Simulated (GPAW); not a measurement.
An input for GPAW 26.7.0 (NaF (Villiaumite)):

```python
import json
import numpy as np
from gpaw.mpi import world
from gpaw.response.g0w0 import G0W0

gw = G0W0('full.gpw',
    filename='gw',
    kpts=[0],
    bands=(5, 9),
    ecut=105,
    nbands=60,
    integrate_gamma='WS',
    ppa=True)
gw.calculate()
res = {mode: {k: v for k, v in r.items() if k != 'sigma_eskwn'}
       for mode, r in gw.all_results.items()}

if world.rank == 0:
    with open('result.json', 'w') as f:
        json.dump(res, f, default=lambda x: x.tolist())
```

The database entry behind the starting cell differs from later determinations by our own check (0.1 to 0.3 % short, probably kX units), so it need not match the best structure at ambient conditions.

```sh
mpirun -n 4 gpaw python run.py
```

The stored states that it reads are on a 8×8×8 mesh. Symmetry: Fm-3m, No. 225, cubic system. The conventional cell has a = 4.620 Å, b = 4.620 Å, c = 4.620 Å, α = 90.00°, β = 90.00°, γ = 90.00°. Nearest to Na lie 6 F at 2.31 Å. Nearest to F lie 6 Na at 2.31 Å. Farther neighbours and most contacts between anions are not listed.

How long will it take on 4 MPI ranks of Intel Xeon Platinum 8259CL at 2.50GHz (Skylake/Cascade Lake), shared host, and how much memory?

It took 1.9 min; on shared hardware allow 58 s to 3.9 min. Peak host memory was 1.5 GiB.

The screening grows as filled bands × empty bands × pairs of k points, times the square of the screening basis for the matrix.

[Paths, hosts, dates, memory and timing lines, banners, echoed tables and standing remarks are left out of the program output.]

[Logs are printed without paths, hosts, clocks, repeated set-up lines and the standing remarks that a program may print on its own settings, such as how far it seeks lower states.]

[Runs of the session that timed out or met a known fault of the program may be left out.]

[Hosts, paths, dates, database ids (printed as entryN), source tags and the programs' standing remarks are cut or masked in the printed files.]
